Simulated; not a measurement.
In doubt: one-shot GW on d or f shells is unsure, so the values of those runs are not to be relied on.

A series of runs on Cs2AgBiF6 (Fm-3m).

```cif
data_structure
_symmetry_space_group_name_H-M 'P 1'
_symmetry_Int_Tables_number 1
_cell_length_a 6.6101
_cell_length_b 6.6101
_cell_length_c 6.6101
_cell_angle_alpha 60.000
_cell_angle_beta 60.000
_cell_angle_gamma 60.000
_cell_volume 204.23
loop_
_atom_site_label
_atom_site_type_symbol
_atom_site_fract_x
_atom_site_fract_y
_atom_site_fract_z
_atom_site_occupancy
Cs1 Cs 0.75000 0.75000 0.75000 1
Cs2 Cs 0.25000 0.25000 0.25000 1
Ag3 Ag 0.50000 0.50000 0.50000 1
Bi4 Bi 0.00000 0.00000 0.00000 1
F5 F 0.75873 0.24127 0.24127 1
F6 F 0.24127 0.24127 0.75873 1
F7 F 0.24127 0.75873 0.75873 1
F8 F 0.24127 0.75873 0.24127 1
F9 F 0.75873 0.24127 0.75873 1
F10 F 0.75873 0.75873 0.24127 1
```

The cell and positions are those that the Materials Project relaxed with its own functionals (PBE, PBE+U or r2SCAN), kept fixed. Spin-orbit coupling is left out unless a run names it.

Gaps on one mesh (2×2×2 mesh, 851 empty bands, screening to 150 eV, PAW set soft_1 files) as the start is changed. Program: an electronic-structure code.

```csv
run,U (eV),start gap (eV),G0W0 gap (eV)
PBE,0,2.690,4.817
"PBE+U(Ag-d,6)",6,3.587,5.351
"PBE+U(Ag-d,10)",10,3.798,5.652
```

**Question.** Fit the last column against U by a straight line and predict the withheld run, PBE+U(Ag-d,3) (U = 3). How good is the prediction?

Least squares: the means are x = 5.333 and y = 5.273 eV; Σ(x − x̄)(y − ȳ) = 4.255 and Σ(x − x̄)² = 50.67, so the slope is 0.08397.

G0W0: 4.826 +0.0840 x eV, with an r.m.s. residual of 0.016 eV. It predicts 5.077 eV; the run gave 5.065 eV, a miss of −0.012 eV, 1 % of the range of the series. The prediction is good.

The start's gap rises by 0.11 eV per unit and the G0W0 gap by 0.08 eV, 74 % of it: G0W0 removes part of the dependence on its start, not all.

Limits: not at the basis limit; d shell near the gap, gap tends to lie low; no spin-orbit coupling; coarse k mesh.

Measured cost of this study's runs, whether or not they are used above (G0W0, Cs2AgBiF6, 10 atoms, k-mesh 2×2×2, cutoff 420 eV, 851 empty bands, screening cutoff 150 eV, contour deformation), all on 1 × NVIDIA H100 80GB HBM3 (shared by up to 6 runs) with 2 threads of AMD EPYC 7R13 (Zen 3), shared host:

| level | runs | wall time |
| --- | --- | --- |
| PBE | 1 | 18 s |
| PBE+U | 3 | 17 to 21 s each |

[Paths, hosts, dates, memory and timing lines, banners, echoed tables and standing remarks are left out of the program output.]

[Logs are printed without paths, hosts, clocks, repeated set-up lines and the standing remarks that a program may print on its own settings, such as how far it seeks lower states.]

[Runs of the session that timed out or met a known fault of the program may be left out.]

[Cells called generated may have been cut or substituted from an entry of the Crystallography Open Database or the Materials Project.]

[Hosts, paths, dates, database ids (printed as entryN), source tags and the programs' standing remarks are cut or masked in the printed files.]
